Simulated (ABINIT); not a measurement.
# Beyond one shot: GaAs (F-43m), part 2 of 3

How far does self-consistency move the gap of GaAs (F-43m)?

ABINIT 10.8.3; PBE and many-body steps on it, plane waves. Known limits of the many-body steps: not at the basis limit; exchange with frozen shells missing; mesh may overstate the screening; screening runs away on this mesh; no spin-orbit coupling; coarse k mesh.

So far. Step 5 (evGW0, cycle 1): Against G0W0 in ABINIT (4×4×4 mesh, 69 bands, screening to 130.6 eV, Godby-Needs plasmon pole), the gap moves by +0.164 eV. This first cycle still uses the starting levels; it takes the full correction, at all points of the mesh, and its linearised value is 1.156 eV. Step 6 (evGW0, cycle 2): Against the cycle before, the gap moves by −0.095 eV.

## 7. evGW0, cycle 3

Level of this step: evGW0 on PBE, plane waves, norm-conserving pseudopotentials (ABINIT).

run.abi reads:

```
acell 3*1.0 Angstrom
rprim 
  0.000000000000 2.826850000000 2.826850000000
  2.826850000000 0.000000000000 2.826850000000
  2.826850000000 2.826850000000 0.000000000000
ntypat 2
znucl 31 33
natom 2
typat 1 2
xred 
  0.000000000000 0.000000000000 0.000000000000
  0.250000000000 0.250000000000 0.250000000000
pp_dirpath "pseudos"
pseudos "Ga.upf, As.upf"
ecut 38
ngkpt 4 4 4
nshiftk 1
shiftk 0 0 0
kptopt 1
chksymbreak 0
istwfk *1
occopt 1
irdwfk 1
optdriver 4
nband 69
gwcalctyp 10
ecutsigx 38
symsigma 1
nkptgw 8
kptgw 
  0.0000000000 0.0000000000 0.0000000000
  0.2500000000 0.0000000000 0.0000000000
  0.5000000000 0.0000000000 0.0000000000
  0.2500000000 0.2500000000 0.0000000000
  0.5000000000 0.2500000000 0.0000000000
  -0.2500000000 0.2500000000 0.0000000000
  0.5000000000 0.5000000000 0.0000000000
  -0.2500000000 0.5000000000 0.2500000000
bdgw 
  12 18
  12 18
  12 18
  12 18
  12 18
  12 18
  12 18
  12 18
ecuteps 4.8
irdscr 1
ppmodel 1
irdqps 1
indata_prefix "in"
outdata_prefix "out"
tmpdata_prefix "tmp"
```

Run with:

```bash
OMP_NUM_THREADS=1 mpirun -n 4 abinit run.abi > log
```

Log:

```text
.Version 10.8.3 of ABINIT. v10.8.2 released Aug 2026.

 Symmetries : space group F-4 3 m (#216); Bravais cF (face-center cubic)
[... echo of the input left out ...]
== DATASET  1 ==================================================================
-   mpi_nproc: 4, omp_nthreads: 1 (-1 if OMP is not activated)

--- !DatasetInfo
iteration_state: {dtset: 1, }
dimensions: {natom: 2, nkpt: 8, mband: 69, nsppol: 1, nspinor: 1, nspden: 1, mpw: 3479, }
cutoff_energies: {ecut:  38.0, pawecutdg:  -1.0, }
[...]
.  kptgw no:  3; Maximum DeltaE = (  -0.004   0.000) for band index:  7
[...]
.  kptgw no:  7; Maximum DeltaE = (  -0.007   0.000) for band index:  6
.  kptgw no:  8; Maximum DeltaE = (   0.005   0.000) for band index:  3

== END DATASET(S) ==============================================================
================================================================================

 -outvars: echo values of variables after computation  --------
           etotal      0.0000000000E+00
            nband          69
             nkpt           8
          spgroup         216
 [... the other variables as echoed above ...]

 Calculation completed.
```

Wall time 96 s (4 MPI ranks of Intel Xeon at 2.80GHz (Skylake/Cascade Lake), shared host); peak memory 1 GiB; 5.5 min of CPU time.

Numbers from this step:

```yaml
quasiparticle_gap_on_the_mesh: 1.236 eV
gap_of_the_density_functional_on_the_mesh: 0.5135 eV
k_of_the_valence_top: 0, 0, 0
k_of_the_conduction_bottom: 0, 0, 0
least_direct_quasiparticle_gap_on_the_computed_points: 1.236 eV
```

Against the cycle before, the gap moves by +0.011 eV.

## 8. evGW0, cycle 4

run.abi is that of step 7.

Log:

```text
.Version 10.8.3 of ABINIT. v10.8.2 released Aug 2026.

 Symmetries : space group F-4 3 m (#216); Bravais cF (face-center cubic)
[... echo of the input left out ...]
== DATASET  1 ==================================================================
-   mpi_nproc: 4, omp_nthreads: 1 (-1 if OMP is not activated)

--- !DatasetInfo
iteration_state: {dtset: 1, }
dimensions: {natom: 2, nkpt: 8, mband: 69, nsppol: 1, nspinor: 1, nspden: 1, mpw: 3479, }
cutoff_energies: {ecut:  38.0, pawecutdg:  -1.0, }
[...]
.  kptgw no:  3; Maximum DeltaE = (   0.000   0.000) for band index:  7
[...]
.  kptgw no:  7; Maximum DeltaE = (   0.001   0.000) for band index:  6
.  kptgw no:  8; Maximum DeltaE = (  -0.001   0.000) for band index:  3

== END DATASET(S) ==============================================================
================================================================================

 -outvars: echo values of variables after computation  --------
           etotal      0.0000000000E+00
            nband          69
             nkpt           8
          spgroup         216
 [... the other variables as echoed above ...]

 Calculation completed.
```

The job ended after 2.2 min (4 MPI ranks; peak memory 1 GiB; 6.6 min of CPU time).

Numbers from this step:

| Quantity | Value |
| --- | --- |
| quasiparticle gap on the mesh | 1.235 eV |
| gap of the density functional on the mesh | 0.5135 eV |
| k of the valence top | 0, 0, 0 |
| k of the conduction bottom | 0, 0, 0 |
| least direct quasiparticle gap on the computed points | 1.235 eV |

Against the cycle before, the gap moves by −0.001 eV.

## 9. Screening, 4×4×4 mesh, 69 bands, screening to 130.6 eV

This step: RPA screening on PBE, plane waves, norm-conserving pseudopotentials.

run.abi reads:

```
acell 3*1.0 Angstrom
rprim 
  0.000000000000 2.826850000000 2.826850000000
  2.826850000000 0.000000000000 2.826850000000
  2.826850000000 2.826850000000 0.000000000000
ntypat 2
znucl 31 33
natom 2
typat 1 2
xred 
  0.000000000000 0.000000000000 0.000000000000
  0.250000000000 0.250000000000 0.250000000000
pp_dirpath "pseudos"
pseudos "Ga.upf, As.upf"
ecut 38
ngkpt 4 4 4
nshiftk 1
shiftk 0 0 0
kptopt 1
chksymbreak 0
istwfk *1
occopt 1
irdwfk 1
optdriver 3
nband 69
ecuteps 4.8
inclvkb 2
awtr 1
symchi 1
gwcalctyp 10
mbpt_sciss 0.893 eV
nqptdm 1
qptdm 
  0 0 0
indata_prefix "in"
outdata_prefix "out"
tmpdata_prefix "tmp"
```

Log:

```text
.Version 10.8.3 of ABINIT. v10.8.2 released Aug 2026.

 Symmetries : space group F-4 3 m (#216); Bravais cF (face-center cubic)
[... echo of the input left out ...]
== DATASET  1 ==================================================================
-   mpi_nproc: 4, omp_nthreads: 1 (-1 if OMP is not activated)

--- !DatasetInfo
iteration_state: {dtset: 1, }
dimensions: {natom: 2, nkpt: 8, mband: 69, nsppol: 1, nspinor: 1, nspden: 1, mpw: 3479, }
cutoff_energies: {ecut:  38.0, pawecutdg:  -1.0, }
electrons: {nelect:   2.80000000E+01, charge:   0.00000000E+00, occopt:   1.00000000E+00, tsmear:   1.00000000E-02, }

 SCREENING: Calculation of the susceptibility and dielectric matrices

 Based on a program developped by R.W. Godby, V. Olevano, G. Onida, and L. Reining.
 Incorporated in ABINIT by V. Olevano, G.-M. Rignanese, and M. Torrent.
.Using double precision arithmetic ; gwpc =  8

[... cell and pseudopotentials left out ...]
--------------------------------------------------------------------------------

 ==== K-mesh for the wavefunctions ====
 Number of points in the irreducible wedge :     8
[... list of points left out ...]
 Together with 24 symmetry operations and time-reversal symmetry
 yields    64 points in the full Brillouin Zone.

 ==== Q-mesh for the screening function ====
 Number of points in the irreducible wedge :     8
[... list of points left out ...]
 Together with 24 symmetry operations and time-reversal symmetry
 yields    64 points in the full Brillouin Zone.

 setmesh: FFT mesh size selected  =    30x   30x   30
          total number of points  =        27000

 vcoul_init : cutoff-mode = AUXILIARY_FUNCTION
 q-points for optical limit:   1
     1)      0.000010    0.000020    0.000030

 Dielectric matrix will be calculated only for some
 selected q points provided by the user through the input variables
 nqptdm and qptdm

- screening: taking advantage of time-reversal symmetry
- Maximum band index for partially occupied states nbvw = 14
- Remaining bands to be divided among processors   nbcw = 55
- Number of bands treated by each node ~13

 rdqps: reading QP wavefunctions of the previous step
        looking for file in_QPS
 file not found, 1st iteration initialized with KS eigenelements

 screening : performing a first self-consistency
 update of the energies in W by a scissor operator
 applying a scissor operator of [eV] :   0.893

 Number of electrons calculated from density =   28.0000; Expected =   28.0000
 average of density, n =  0.091838
 r_s =    1.3750
 omega_plasma =   29.2326 [eV]

 calculating chi0 at frequencies [eV] :
  1    0.000000E+00    0.000000E+00
  2    0.000000E+00    2.923258E+01

--------------------------------------------------------------------------------
  q-point number  1        q = ( 0.000000, 0.000000, 0.000000) [r.l.u.]
--------------------------------------------------------------------------------
[... chi0 elements left out ...]
 For q-point:  0.000010 0.000020 0.000030
  dielectric constant =  61.4774
  dielectric constant without local fields =  63.9598

  Average fulfillment of the sum rule on Im[epsilon] for q-point    1 :     43.20  [%]
[... wings left out ...]
== END DATASET(S) ==============================================================
================================================================================

 -outvars: echo values of variables after computation  --------
           etotal      0.0000000000E+00
            nband          69
             nkpt           8
          spgroup         216
 [... the other variables as echoed above ...]

 Calculation completed.
```

The job ended after 21 s (4 MPI ranks; peak memory 0.73 GiB; 67 s of CPU time).

This step gave:

```
ε∞ with local fields, on this mesh, along the program's q direction : 61.48
the same without local fields                                       : 63.96
plasma frequency                                                    : 29.23 eV
plane waves in the screening matrix                                 : 169
```

This screening uses the functional's bands under a rigid shift, the mean opening of the cycle before.

## 10. Screening, 4×4×4 mesh, 69 bands, screening to 130.6 eV

This step: RPA screening on PBE from quasiparticle energies, plane waves, norm-conserving pseudopotentials.

Edit run.abi of step 9 so:

```diff
@@ -29,7 +29,13 @@
 symchi 1
+irdqps 1
 gwcalctyp 10
-mbpt_sciss 0.893 eV
-nqptdm 1
+nqptdm 7
 qptdm 
-  0 0 0
+  0.2500000000 0.0000000000 0.0000000000
+  0.5000000000 0.0000000000 0.0000000000
+  0.2500000000 0.2500000000 0.0000000000
+  0.5000000000 0.2500000000 0.0000000000
+  -0.2500000000 0.2500000000 0.0000000000
+  0.5000000000 0.5000000000 0.0000000000
+  -0.2500000000 0.5000000000 0.2500000000
 indata_prefix "in"
```

mrgscr.stdin reads:

```
2
merged
q0_SCR
out_SCR
1
```

Run with:

```bash
OMP_NUM_THREADS=1 mpirun -n 4 abinit run.abi > log; mrgscr < mrgscr.stdin
```

Log:

```text
.Version 10.8.3 of ABINIT. v10.8.2 released Aug 2026.

 Symmetries : space group F-4 3 m (#216); Bravais cF (face-center cubic)
[... echo of the input left out ...]
== DATASET  1 ==================================================================
-   mpi_nproc: 4, omp_nthreads: 1 (-1 if OMP is not activated)

--- !DatasetInfo
iteration_state: {dtset: 1, }
dimensions: {natom: 2, nkpt: 8, mband: 69, nsppol: 1, nspinor: 1, nspden: 1, mpw: 3479, }
cutoff_energies: {ecut:  38.0, pawecutdg:  -1.0, }
[...]
q-point number  1        q = ( 0.250000, 0.000000, 0.000000) [r.l.u.]
--------------------------------------------------------------------------------
[... chi0 elements left out ...]
  Average fulfillment of the sum rule on Im[epsilon] for q-point    2 :     56.01  [%]

--------------------------------------------------------------------------------
  q-point number  2        q = ( 0.500000, 0.000000, 0.000000) [r.l.u.]
--------------------------------------------------------------------------------
[... chi0 elements left out ...]
  Average fulfillment of the sum rule on Im[epsilon] for q-point    3 :     50.01  [%]

 [... 5 further q-points ...]
```

The job ended after 32 s (4 MPI ranks; peak memory 0.72 GiB; 2 min of CPU time).

Numbers from this step:

```yaml
plasma_frequency: 29.23 eV
plane_waves_in_the_screening_matrix: 169
```

This screening reads the quasiparticle levels of the cycle before.

## 11. evGW, cycle 1

This step: evGW on PBE, plane waves, norm-conserving pseudopotentials.

Edit run.abi of step 10 so:

```diff
@@ -23,12 +23,10 @@
 irdwfk 1
-optdriver 3
+optdriver 4
 nband 69
-ecuteps 4.8
-inclvkb 2
-awtr 1
-symchi 1
-irdqps 1
 gwcalctyp 10
-nqptdm 7
-qptdm 
+ecutsigx 38
+symsigma 1
+nkptgw 8
+kptgw 
+  0.0000000000 0.0000000000 0.0000000000
   0.2500000000 0.0000000000 0.0000000000
@@ -40,2 +38,15 @@
   -0.2500000000 0.5000000000 0.2500000000
+bdgw 
+  12 18
+  12 18
+  12 18
+  12 18
+  12 18
+  12 18
+  12 18
+  12 18
+ecuteps 4.8
+irdscr 1
+ppmodel 1
+irdqps 1
 indata_prefix "in"
```

Run with:

```bash
OMP_NUM_THREADS=1 mpirun -n 4 abinit run.abi > log
```

Log:

```text
.Version 10.8.3 of ABINIT. v10.8.2 released Aug 2026.

 Symmetries : space group F-4 3 m (#216); Bravais cF (face-center cubic)
[... echo of the input left out ...]
== DATASET  1 ==================================================================
-   mpi_nproc: 4, omp_nthreads: 1 (-1 if OMP is not activated)

--- !DatasetInfo
iteration_state: {dtset: 1, }
dimensions: {natom: 2, nkpt: 8, mband: 69, nsppol: 1, nspinor: 1, nspden: 1, mpw: 3479, }
cutoff_energies: {ecut:  38.0, pawecutdg:  -1.0, }
[...]
.  kptgw no:  3; Maximum DeltaE = (   0.032  -0.000) for band index:  1
[...]
.  kptgw no:  7; Maximum DeltaE = (  -0.047   0.000) for band index:  6
.  kptgw no:  8; Maximum DeltaE = (   0.055   0.000) for band index:  1

== END DATASET(S) ==============================================================
================================================================================

 -outvars: echo values of variables after computation  --------
           etotal      0.0000000000E+00
            nband          69
             nkpt           8
          spgroup         216
 [... the other variables as echoed above ...]

 Calculation completed.
```

It took 59 s on 4 MPI ranks; peak memory 1 GiB.

This step gave:

* quasiparticle gap on the mesh: 1.304 eV
* gap of the density functional on the mesh: 0.5135 eV
* k of the valence top: 0, 0, 0
* k of the conduction bottom: 0, 0, 0
* least direct quasiparticle gap on the computed points: 1.304 eV

Against G0W0 in ABINIT (4×4×4 mesh, 69 bands, screening to 130.6 eV, Godby-Needs plasmon pole), the gap moves by +0.148 eV.

## 12. Screening, 4×4×4 mesh, 69 bands, screening to 130.6 eV

This step: RPA screening on PBE, plane waves, norm-conserving pseudopotentials.

run.abi reads:

```
acell 3*1.0 Angstrom
rprim 
  0.000000000000 2.826850000000 2.826850000000
  2.826850000000 0.000000000000 2.826850000000
  2.826850000000 2.826850000000 0.000000000000
ntypat 2
znucl 31 33
natom 2
typat 1 2
xred 
  0.000000000000 0.000000000000 0.000000000000
  0.250000000000 0.250000000000 0.250000000000
pp_dirpath "pseudos"
pseudos "Ga.upf, As.upf"
ecut 38
ngkpt 4 4 4
nshiftk 1
shiftk 0 0 0
kptopt 1
chksymbreak 0
istwfk *1
occopt 1
irdwfk 1
optdriver 3
nband 69
ecuteps 4.8
inclvkb 2
awtr 1
symchi 1
gwcalctyp 10
mbpt_sciss 0.999 eV
nqptdm 1
qptdm 
  0 0 0
indata_prefix "in"
outdata_prefix "out"
tmpdata_prefix "tmp"
```

Log:

```text
.Version 10.8.3 of ABINIT. v10.8.2 released Aug 2026.

 Symmetries : space group F-4 3 m (#216); Bravais cF (face-center cubic)
[... echo of the input left out ...]
== DATASET  1 ==================================================================
-   mpi_nproc: 4, omp_nthreads: 1 (-1 if OMP is not activated)

--- !DatasetInfo
iteration_state: {dtset: 1, }
dimensions: {natom: 2, nkpt: 8, mband: 69, nsppol: 1, nspinor: 1, nspden: 1, mpw: 3479, }
cutoff_energies: {ecut:  38.0, pawecutdg:  -1.0, }
[...]
[... chi0 elements left out ...]
 For q-point:  0.000010 0.000020 0.000030
  dielectric constant =  58.0359
  dielectric constant without local fields =  60.3193

  Average fulfillment of the sum rule on Im[epsilon] for q-point    1 :     43.33  [%]
[... wings left out ...]
== END DATASET(S) ==============================================================
================================================================================

 -outvars: echo values of variables after computation  --------
           etotal      0.0000000000E+00
            nband          69
             nkpt           8
          spgroup         216
 [... the other variables as echoed above ...]

 Calculation completed.
```

It took 8 s on 4 MPI ranks; peak memory 0.58 GiB; 31 s of CPU time.

Numbers from this step:

* ε∞ with local fields, on this mesh, along the program's q direction: 58.04
* the same without local fields: 60.32
* plasma frequency: 29.23 eV
* plane waves in the screening matrix: 169

This screening uses the functional's bands under a rigid shift, the mean opening of the cycle before.

(Part 2 of 3 ends here.)

[Paths, hosts, dates, memory and timing lines, banners, echoed tables and standing remarks are left out of the program output.]

[Logs are printed without paths, hosts, clocks, repeated set-up lines and the standing remarks that a program may print on its own settings, such as how far it seeks lower states.]

[Runs of the session that timed out or met a known fault of the program may be left out.]

[Hosts, paths, dates, database ids (printed as entryN), source tags and the programs' standing remarks are cut or masked in the printed files.]

[G0W0 gaps are taken among the corrected bands and points alone; a level outside them can change the order at an edge.]

[Where the unnamed code stands beside ABINIT at settings called matched, ABINIT's density can come from a denser mesh and the files from another edition; pairs whose starting gaps differed by over 0.03 eV were left out, so agreement reads better than it is.]
